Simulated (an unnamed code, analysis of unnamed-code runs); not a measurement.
## V_Cl (F centre) in NaCl (Fm-3m), charge 0

How does the lattice of NaCl (Fm-3m) respond to V_Cl (F centre) at charge 0, and which states lie at the filling edge? The model is a cell of 32 host atoms with 1 Cl taken out.

Main program and level: unnamed code; plane-wave PAW DFT, PBEsol; relaxation and single points of a defect supercell.

### Step 1. Set-up

The cell holds 31 atoms: 16 Na and 15 Cl. Cell: a = 9.699 Å, b = 9.699 Å, c = 9.699 Å, α = 109.5°, β = 109.5°, γ = 109.5°. It derives from NaCl (space group Fm-3m). Nearest the centre at fractional (0.500, 0.500, 0.500): Na16 at 2.80 Å, Na7 at 2.80 Å, Na6 at 2.80 Å, Na12 at 2.80 Å, Na15 at 2.80 Å, Na10 at 2.80 Å, Cl20 at 3.96 Å, Cl18 at 3.96 Å.

Known beforehand: the electronic dielectric constant, 2.57, and the static one, 6.01, from a response run on this crystal (DFPT, PBEsol) at that run's own cell.

The cell's shortest repeat is 9.7 Å.

The run is spin-polarised, with the moment locked to 1 μB.

### Step 2. Relaxing the atoms, PBEsol

Random displacements of about 0.05 Å break the site symmetry at the start, so that the relaxation can reach a distorted minimum if there is one. Forces are taken at the zone centre alone. The electron count is odd, so at least one spin is unpaired; this run locks the moment at 1 μB.

q0_M1.relax_smeared/input.yaml reads:

```yaml
crystal:
  lattice:
    - [-5.6, 5.6, 5.6]
    - [5.6, -5.6, 5.6]
    - [5.6, 5.6, -5.6]
  atoms:
    - { symbol: Na, position: [0.0, 0.0, 0.0] }
    - { symbol: Na, position: [0.0, 0.25, 0.75] }
    - { symbol: Na, position: [0.0, 0.5, 0.5] }
    - { symbol: Na, position: [0.0, 0.75, 0.25] }
    - { symbol: Na, position: [0.25, 0.0, 0.75] }
    - { symbol: Na, position: [0.25, 0.25, 0.5] }
    - { symbol: Na, position: [0.25, 0.5, 0.25] }
    - { symbol: Na, position: [0.25, 0.75, 0.0] }
    - { symbol: Na, position: [0.5, 0.0, 0.5] }
    - { symbol: Na, position: [0.5, 0.25, 0.25] }
    - { symbol: Na, position: [0.5, 0.5, 0.0] }
    - { symbol: Na, position: [0.5, 0.75, 0.75] }
    - { symbol: Na, position: [0.75, 0.0, 0.25] }
    - { symbol: Na, position: [0.75, 0.25, 0.0] }
    - { symbol: Na, position: [0.75, 0.5, 0.75] }
    - { symbol: Na, position: [0.75, 0.75, 0.5] }
    - { symbol: Cl, position: [0.0, 0.0, 0.5] }
    - { symbol: Cl, position: [0.0, 0.25, 0.25] }
    - { symbol: Cl, position: [0.0, 0.5, 0.0] }
    - { symbol: Cl, position: [0.0, 0.75, 0.75] }
    - { symbol: Cl, position: [0.25, 0.0, 0.25] }
    - { symbol: Cl, position: [0.25, 0.25, 0.0] }
    - { symbol: Cl, position: [0.25, 0.5, 0.75] }
    - { symbol: Cl, position: [0.25, 0.75, 0.5] }
    - { symbol: Cl, position: [0.5, 0.0, 0.0] }
    - { symbol: Cl, position: [0.5, 0.25, 0.75] }
    - { symbol: Cl, position: [0.5, 0.5, 0.5] }
    - { symbol: Cl, position: [0.5, 0.75, 0.25] }
    - { symbol: Cl, position: [0.75, 0.0, 0.75] }
    - { symbol: Cl, position: [0.75, 0.25, 0.5] }
    - { symbol: Cl, position: [0.75, 0.5, 0.25] }
    - { symbol: Cl, position: [0.75, 0.75, 0.0] }
  supercell: [1, 1, 1]
  defects: [{ vacancy: 26 }]
basis:
  ecutwfc: 420
  xc_grid: 2
hamiltonian:
  xc: pbesol
kpoints:
  mp_grid: { grid: [1, 1, 1] }
magnetization:
  spin_polarized: true
  initial_magnetization: 1
  spin_locking: { lock_magnetization: hard }
scf:
  occupations: { method: fermi_dirac, width: 0.01 }
  max_iter: 60
output:
  forces: true
  charged_corrections: { epsilon: 2.57, static_epsilon: 6.01 }
relax:
  f_tol: 0.01
  max_steps: 80
  random_displacement: { amplitude: 0.05, seed: 7 }
checkpoint:
  write: "../q0_M1.relax_smeared.run"
  compress: false
  write_wavefunctions: true
  write_every: 100000
```

Command:

```sh
> dft run input.yaml --threads 4 --pin off --max-ram 7536MiB --backend cpu --events-out ev --progress --plain --runs-dir out
```

Numbers of over 12 decimals in the logs are rounded to 6 here.

Output:

```text
[... repeated set-up lines and file paths are left out, and long positions are rounded to six places ...]
Engine: dft, x86_64-unknown-linux-gnu
Pseudopotentials: kind: paw
Pseudopotential: Na, paw, valence charge 9, recommended cutoff 420 eV (normal), Na.paw
Pseudopotential: Cl, paw, valence charge 7, recommended cutoff 420 eV (normal), Cl.paw
Functional definition: PBEsol
  exchange = pbesol_x
  correlation = pbesol_c
Crystal: 31 atoms, lattice volume = 702.464 Å³
Basis set: ecut = 420 eV, 13811 PW (Γ), exchange–correlation on 144×144×144 points (8 copies of the dense FFT grid, shifted against one another)
Bands: 156, of which v1, the nominal top of the filled ones, is band 125 counted from 1 (124 counted from 0)
Symmetry: 1 space group operations
k-points: 1
Non-local potential: Na, projectors of the file, l = 0: 3, l = 1: 2, l = 2: 1
Non-local potential: Cl, projectors of the file, l = 0: 2, l = 1: 2, l = 2: 2
PAW form: soft (Blöchl's): semilocal exchange-correlation on the pseudo side does not see the compensation charge
PAW frozen core: Na, regenerated for the run's functional, and the local potential with it (the file was generated under x = pbe(κ = 0.804, μ = 0.219515), c = pbe(β = 0.066725))
PAW frozen core: Cl, regenerated for the run's functional, and the local potential with it (the file was generated under x = pbe(κ = 0.804, μ = 0.219515), c = pbe(β = 0.066725))
PAW one-centre angular grid: Na, 110 points (default); XC on 64 Gauss nodes
PAW one-centre angular grid: Cl, 110 points (default); XC on 64 Gauss nodes
Initial density: superposition of atomic densities (chi_scale 0.1, normalization cell, long waves kept (reshape's long-wave potential 0.20 eV rms))
Starting moments: Σ|m| = 1 μB on 31 of 31 sites
Initial wavefunctions: pseudopotential atomic-orbital guess
Functional: x = pbesol(κ = 0.804, μ = 0.123457), c = pbesol(β = 0.046)
SCF iter   1: F=—  HF=-39594.939434 eV  |F-HF|=—  |Δ(HF+E_count)|=         —  Δρ=3.62e-2 (↑3.29e-2 ↓3.62e-2)  dr2=3.22e1  dr2_m=4.94e-2  M=1.000 μB ∫|m|=1.004 μB  β_m=0.30  ethr=3.10e-3  ⟨swp⟩=6.0  Hψ=1108  notcnv=0
preconditioner: auto → Resta (q_TF=auto, 2.295 Å⁻¹)  ε∞=3.0  [insulator: Δε(μ)=2.272 eV  Ē_g=10.990 eV  σ=0.010 eV  W_gap=1.00  n_scr=140 (ndim 8)  ℏωp=15.4 eV  f_vac=0.003  D(μ)=0.00/eV (n_scr^D=0)  ε∞_Penn≈3.0]
spin=Collinear: Resta preconditioning applied to the charge; magnetization (m = ρ↑ − ρ↓) channel mixes plain (no charge-response kernel on spin).
SCF iter   2: F=—  HF=-39585.295429 eV  |F-HF|=—  |Δ(HF+E_count)|=    9.64e0  Δρ=2.15e-2 (↑1.91e-2 ↓2.15e-2)  dr2=1.24e1  dr2_m=2.61e-2  M=1.000 μB ∫|m|=1.006 μB  β_m=0.51  ethr=3.10e-3  ⟨swp⟩=2.0  Hψ=586  notcnv=0  defer=54
SCF iter   3: F=—  HF=-39579.704903 eV  |F-HF|=—  |Δ(HF+E_count)|=    5.59e0  Δρ=4.30e-3 (↑4.03e-3 ↓4.30e-3)  dr2=6.74e-1  dr2_m=1.50e-3  M=1.000 μB ∫|m|=1.022 μB  β_m=0.76  ethr=3.10e-3  ⟨swp⟩=3.0  Hψ=520  notcnv=0  defer=54
SCF iter   4: F=—  HF=-39579.415609 eV  |F-HF|=—  |Δ(HF+E_count)|=   2.89e-1  Δρ=6.11e-4 (↑6.09e-4 ↓6.11e-4)  dr2=1.47e-2  dr2_m=2.15e-5  M=1.000 μB ∫|m|=1.034 μB  β_m=0.85  ethr=2.70e-4  ⟨swp⟩=3.5  Hψ=619  notcnv=0  defer=54
SCF iter   5: F=—  HF=-39579.422267 eV  |F-HF|=—  |Δ(HF+E_count)|=   6.66e-3  Δρ=3.30e-4 (↑3.18e-4 ↓3.30e-4)  dr2=1.81e-3  dr2_m=1.01e-6  M=1.000 μB ∫|m|=1.035 μB  β_m=0.86  ethr=5.89e-6  ⟨swp⟩=3.0  Hψ=519  notcnv=0  defer=54
SCF iter   6: F=—  HF=-39579.423855 eV  |F-HF|=—  |Δ(HF+E_count)|=   1.59e-3  Δρ=6.08e-5 (↑6.08e-5 ↓6.03e-5)  dr2=1.58e-4  dr2_m=3.96e-8  M=1.000 μB ∫|m|=1.035 μB  β_m=0.91  ethr=7.28e-7  ⟨swp⟩=2.5  Hψ=531  notcnv=0  defer=54
SCF iter   7: F=—  HF=-39579.423994 eV  |F-HF|=—  |Δ(HF+E_count)|=   1.39e-4  Δρ=1.35e-5 (↑1.35e-5 ↓1.33e-5)  dr2=3.93e-6  dr2_m=1.59e-8  M=1.000 μB ∫|m|=1.035 μB  β_m=0.95  ethr=6.36e-8  ⟨swp⟩=2.0  Hψ=384  notcnv=0  defer=54
SCF iter   8: F=-39579.424002 eV  HF=-39579.424002 eV  |F-HF|=5.75e-7  |Δ(HF+E_count)|=   8.80e-6  Δρ=2.33e-6 (↑2.16e-6 ↓2.33e-6)  dr2=1.84e-7  dr2_m=4.07e-10  M=1.000 μB ∫|m|=1.035 μB  ethr=1.00e-9  ⟨swp⟩=3.0  Hψ=818  notcnv=0
SCF 1 converged in 8 iterations: F = -39579.424002 eV  dr2 = 1.84e-7
  greatest PAW one-centre occupation: 0.999 electrons in one spin orbital (limit 2), on the Na atom at site 14 (counted from 0), in its partial waves of l = 0
relax step   1: F+E_penalty+E_count = -39579.42400183 eV  Δ(F+E_penalty+E_count) = +0.000e0 eV  max|allowed force component| = 1.724e-1 eV/Å  Δτ_max = 0.0000 Å  (8 SCF iters, dr2 threshold 2.50e-6 eV, accepted)
[... the SCF cycles and remarks between the steps are left out from here to the last step ...]
relax step   2: F+E_penalty+E_count = -39579.51436478 eV  Δ(F+E_penalty+E_count) = -9.036e-2 eV  max|allowed force component| = 6.510e-2 eV/Å  Δτ_max = 0.0961 Å  (7 SCF iters, dr2 threshold 1.86e-6 eV, accepted)
relax step   3: F+E_penalty+E_count = -39579.52755834 eV  Δ(F+E_penalty+E_count) = -1.319e-2 eV  max|allowed force component| = 3.102e-3 eV/Å  Δτ_max = 0.0332 Å  (6 SCF iters, dr2 threshold 2.65e-7 eV, accepted)
iter 1 solved again at ethr=1.81e-11 eV; its pass at ethr=3.10e-3 eV (dr2=4.50e-8 eV) is discarded
SCF iter   1: F=—  HF=-39579.527558 eV  |F-HF|=—  |Δ(HF+E_count)|=         —  Δρ=1.30e-6 (↑1.25e-6 ↓1.30e-6)  dr2=4.48e-8  dr2_m=1.05e-10  M=1.000 μB ∫|m|=1.040 μB  β_m=0.30  ethr=1.81e-11  ⟨swp⟩=1.0  Hψ=870  notcnv=0  defer=51
SCF iter   2: F=-39579.527558 eV  HF=-39579.527558 eV  |F-HF|=1.03e-8  |Δ(HF+E_count)|=   5.60e-9  Δρ=9.05e-7 (↑8.67e-7 ↓9.05e-7)  dr2=2.54e-8  dr2_m=6.60e-11  M=1.000 μB ∫|m|=1.040 μB  ethr=1.80e-11  ⟨swp⟩=2.5  Hψ=570  notcnv=0
SCF 4 converged in 2 iterations: F = -39579.527558 eV  dr2 = 2.54e-8
relax step   4: F+E_penalty+E_count = -39579.52755835 eV  Δ(F+E_penalty+E_count) = -7.181e-9 eV  max|allowed force component| = 3.102e-3 eV/Å  Δτ_max = 0.0000 Å  (2 SCF iters, accepted)
NSCF: frozen V_eff on 1 k-points
the band table was solved once a step of the walk had ended and its energy, with any forces and stress, was formed, with the checks that follow a solve (1424 applications of the Hamiltonian). They found nothing against the state; [...]
SCF converged after 2 iterations
Magnetization: 1.0000 μB (125.0000 up, 124.0000 down)
Absolute magnetization: 1.0424 μB (∫|ρ↑−ρ↓|, with the PAW one-centre terms)
Spin contamination: 0.0008 ħ² per cell (⟨S²⟩ above its minimum at these occupations)
Per-site moments (μB) at R_I (Å): [(0.00205964, 1.154489), (0.00510172, 1.154969), (0.00205994, 1.154483), [... 28 left out ...]
Free energy (F): -39579.527558 eV
Harris-Foulkes:  -39579.527558 eV  (|F-HF|=1.03e-8)
Internal energy: -39579.527558 eV  (E = F + TS)
E sigma→0 (E₀):  -39579.527558 eV
Fermi energy:    5.134880 (↑ 5.793252, ↓ 3.183081) eV
--- Per-component energies (eV) ---
  E_band       = -3742.940824
  E_kinetic    = 4360.286131
  E_local      = -24637.114370  (includes V_loc(G=0)·N_el)
  E_nonlocal   = 2288.435570
  E_hartree    = 8728.253959
  E_xc         = -2213.230577
  E_vxc        = -2627.286408  (∫ρ·V_xc dr)
  E_paw        = -13682.923478  (= ΣΔE_a)
  E_vpaw       = -583.775890  (= ΣTr[D̂ρ^β])
  E_aug_tail   = 0.001185  (compensation charges beyond the density's cutoff)
  E_ewald      = -14425.287560
  E_core_change = 2.051582  (= ΣΔE_core)
  E_smearing   = -0.000000  (= −TS)
  E_closure    = -0.000000  (closes the sum)
  Σ components = -39579.527558   (vs F -39579.527558, Δ=0.00e0)
--- Forces (eV/Å), atoms counted from 1 ---
  atom   1  Na    -0.00253495    -0.00062836    -0.00031985
  atom   2  Na    -0.00045290    -0.00139271     0.00149512
  atom   3  Na    -0.00100756     0.00225785     0.00153499
  atom   4  Na     0.00242995    -0.00034863    -0.00147205
  atom   5  Na     0.00224916    -0.00059818    -0.00080699
  atom   6  Na     0.00036195    -0.00190276     0.00088041
  atom   7  Na     0.00143723    -0.00135651     0.00039520
  atom   8  Na    -0.00011305     0.00150181    -0.00060603
  atom   9  Na     0.00179389    -0.00199170    -0.00115414
  atom  10  Na     0.00266630    -0.00003890    -0.00023927
  atom  11  Na     0.00026463     0.00086294    -0.00167444
  atom  12  Na     0.00007705     0.00251576     0.00191678
  atom  13  Na     0.00092388    -0.00195932     0.00037173
  atom  14  Na     0.00057336    -0.00000268    -0.00310285
  atom  15  Na    -0.00154389     0.00142134    -0.00180107
  atom  16  Na     0.00118616    -0.00047877     0.00139573
  atom  17  Cl    -0.00058508     0.00045820     0.00069379
  atom  18  Cl    -0.00042476     0.00177365     0.00170591
  atom  19  Cl    -0.00107240     0.00050872     0.00065469
  atom  20  Cl    -0.00157183     0.00054649    -0.00015512
  atom  21  Cl     0.00117089    -0.00079499     0.00039720
  atom  22  Cl    -0.00040499    -0.00030963    -0.00004645
  atom  23  Cl    -0.00118404     0.00063013     0.00018076
  atom  24  Cl    -0.00047047    -0.00046011     0.00130186
  atom  25  Cl    -0.00086263    -0.00017549     0.00025579
  atom  26  Cl     0.00044016    -0.00117257    -0.00077027
  atom  27  Cl    -0.00066047    -0.00041478     0.00001228
  atom  28  Cl     0.00035076    -0.00036305    -0.00046868
  atom  29  Cl    -0.00225298     0.00052939     0.00008916
  atom  30  Cl    -0.00147553     0.00152055    -0.00088524
  atom  31  Cl     0.00074566    -0.00015741     0.00018721
  max |Σ_I F_I| component: 5.35e-5 eV/Å
--- Band table (eV) ---
  k-point 0 ↑: bands = ["-47.6586", "-47.6585", "-47.6574", "-47.6572", [... 148 left out ...] "10.6290", "10.6296", "10.6303", "10.7112"]
  k-point 0 ↓: bands = ["-47.6508", "-47.6507", "-47.6496", "-47.6494", [... 148 left out ...] "10.7064", "10.7073", "10.7081", "10.7535"]
--- Relaxed structure (4 steps of the walk, 4 accepted, 0 SCFs on fresh bases) ---
  F+E_penalty+E_count = -39579.52755835 eV   max|allowed force component| = 3.102e-3 eV/Å
  atoms:
    - { symbol: Na, position: [-0.001286, 0.000129, 0.000344] }
    - { symbol: Na, position: [-0.001416, 0.249782, 0.750163] }
    - { symbol: Na, position: [-0.001711, 0.499889, 0.499998] }
    - { symbol: Na, position: [-0.001272, 0.749846, 0.249942] }
    - { symbol: Na, position: [0.248761, -0.000162, 0.749980] }
    - { symbol: Na, position: [0.245003, 0.246145, 0.500169] }
    - { symbol: Na, position: [0.245061, 0.499733, 0.246469] }
    - { symbol: Na, position: [0.248579, 0.749935, -1.4365984950248656e-5] }
    - { symbol: Na, position: [0.498813, -0.000181, 0.500108] }
    - { symbol: Na, position: [0.498666, 0.246061, 0.246214] }
    - { symbol: Na, position: [0.498600, 0.499971, -7.603712719477136e-5] }
    - { symbol: Na, position: [0.498333, 0.753331, 0.753514] }
    - { symbol: Na, position: [0.748691, -0.000190, 0.250188] }
    - { symbol: Na, position: [0.748802, 0.250035, 3.5062260870855066e-5] }
    - { symbol: Na, position: [0.752269, 0.500151, 0.753693] }
    - { symbol: Na, position: [0.752132, 0.753324, 0.500025] }
    - { symbol: Cl, position: [-0.001418, -0.000200, 0.500087] }
    - { symbol: Cl, position: [0.000239, 0.250759, 0.251014] }
    - { symbol: Cl, position: [-0.001351, 0.499923, 7.424804658784367e-5] }
    - { symbol: Cl, position: [-0.003106, 0.749232, 0.749307] }
    - { symbol: Cl, position: [0.249595, 0.001623, 0.250994] }
    - { symbol: Cl, position: [0.249580, 0.250771, 0.001847] }
    - { symbol: Cl, position: [0.249301, 0.499841, 0.749130] }
    - { symbol: Cl, position: [0.249404, 0.748879, 0.500014] }
    - { symbol: Cl, position: [0.498715, -0.000127, 6.0560678680765534e-5] }
    - { symbol: Cl, position: [0.498765, 0.250801, 0.749200] }
    - { symbol: Cl, position: [0.498598, 0.748987, 0.250956] }
    - { symbol: Cl, position: [0.747754, -0.001948, 0.749213] }
    - { symbol: Cl, position: [0.747702, 0.250884, 0.500178] }
    - { symbol: Cl, position: [0.747658, 0.499981, 0.250836] }
    - { symbol: Cl, position: [0.747724, 0.749026, -0.001733] }
```

Wall time 9.9 s (4 threads of Intel Xeon Platinum 8488C (Sapphire Rapids), shared host); peak memory 1.1 GiB.

Relaxation path:

```
step  energy less that of the first step (eV)  largest force component (eV/Å)
   1                                   0.0000                          0.1724
   2                                  -0.0904                          0.0651
   3                                  -0.1036                          0.0031
   4                                  -0.1036                          0.0031
```

The atoms that moved most (Å, from the sites as typed, ahead of the random displacement, the mean shift of all atoms taken out):

```
atom      dx      dy      dz  length
Na10  -0.043   0.000   0.000   0.043
 Na6   0.000   0.001  -0.042   0.042
Na12   0.040  -0.002  -0.002   0.040
Na15   0.001   0.039   0.002   0.039
 Na7  -0.001  -0.039  -0.001   0.039
Na16  -0.001   0.000   0.039   0.039
Cl29   0.011  -0.010   0.000   0.015
Cl28  -0.010   0.001  -0.010   0.014
```

The relaxed structure:

```xyz
31
Lattice="-5.6000 5.6000 5.6000 5.6000 -5.6000 5.6000 5.6000 5.6000 -5.6000" Properties=species:S:1:pos:R:3 pbc="T T T"
Na    0.0099   -0.0060   -0.0084
Na    5.6076    2.7942   -2.8101
Na    5.6090   -0.0090   -0.0102
Na    5.6059   -2.8066    2.7923
Na    2.8059    5.5939   -2.8077
Na    2.8073    2.7946   -0.0505
Na    2.8064   -0.0459    2.7906
Na    2.8075   -2.8077    5.5918
Na    0.0062    5.5950   -0.0083
Na   -0.0358    2.7934    2.7917
Na    0.0073   -0.0081    5.5924
Na    5.6477    2.7917    2.7896
Na   -2.7927    5.5948    2.7906
Na   -2.7929    2.7933    5.5933
Na    2.8088    5.6325    2.7929
Na    2.8068    2.7935    5.6304
Cl    2.8073    2.7937   -2.8095
Cl    2.8086    0.0028   -0.0001
Cl    2.8075   -2.8067    2.7916
Cl    8.4092   -0.0170   -0.0178
Cl    0.0169    2.7942    0.0013
Cl    0.0170    0.0037    2.7916
Cl    5.5982    2.7921    0.0001
Cl    5.5971    0.0030    2.7903
Cl   -2.7932    2.7939    2.7917
Cl    2.8069    5.5841    0.0020
Cl    2.8075    0.0032    5.5811
Cl   -0.0027    8.3939   -0.0191
Cl    0.0188    5.5832    2.7911
Cl    0.0177    2.7917    5.5821
Cl   -0.0024   -0.0170    8.3915
```

The largest force component ends at 0.0031 eV/Å, within the tolerance of 0.01 eV/Å. The energy fell by 0.10 eV, counted from the randomly displaced start.

The atoms nearest to the centre after the run:

```
atom  distance (Å)
Na16         2.830
Na15         2.833
Na10         2.836
 Na7         2.846
Na12         2.848
 Na6         2.851
Cl29         3.935
Cl30         3.935
Cl20         3.935
Cl27         3.944
Cl28         3.944
Cl22         3.945
Cl31         3.946
Cl21         3.947
Cl26         3.947
Cl24         3.956
```

(Part 1 of 2 ends here.)

[Logs are printed without paths, hosts, clocks, repeated set-up lines and the standing remarks that a program may print on its own settings, such as how far it seeks lower states.]

[Hosts, paths, dates, database ids (printed as entryN), source tags and the programs' standing remarks are cut or masked in the printed files.]

[A defect's name tells the site on which it was built; relaxed atoms can leave that site.]

[For some hosts the program warned that the k-mesh of the response run may be too coarse for force constants and the static dielectric constant; such warnings are not shown here.]
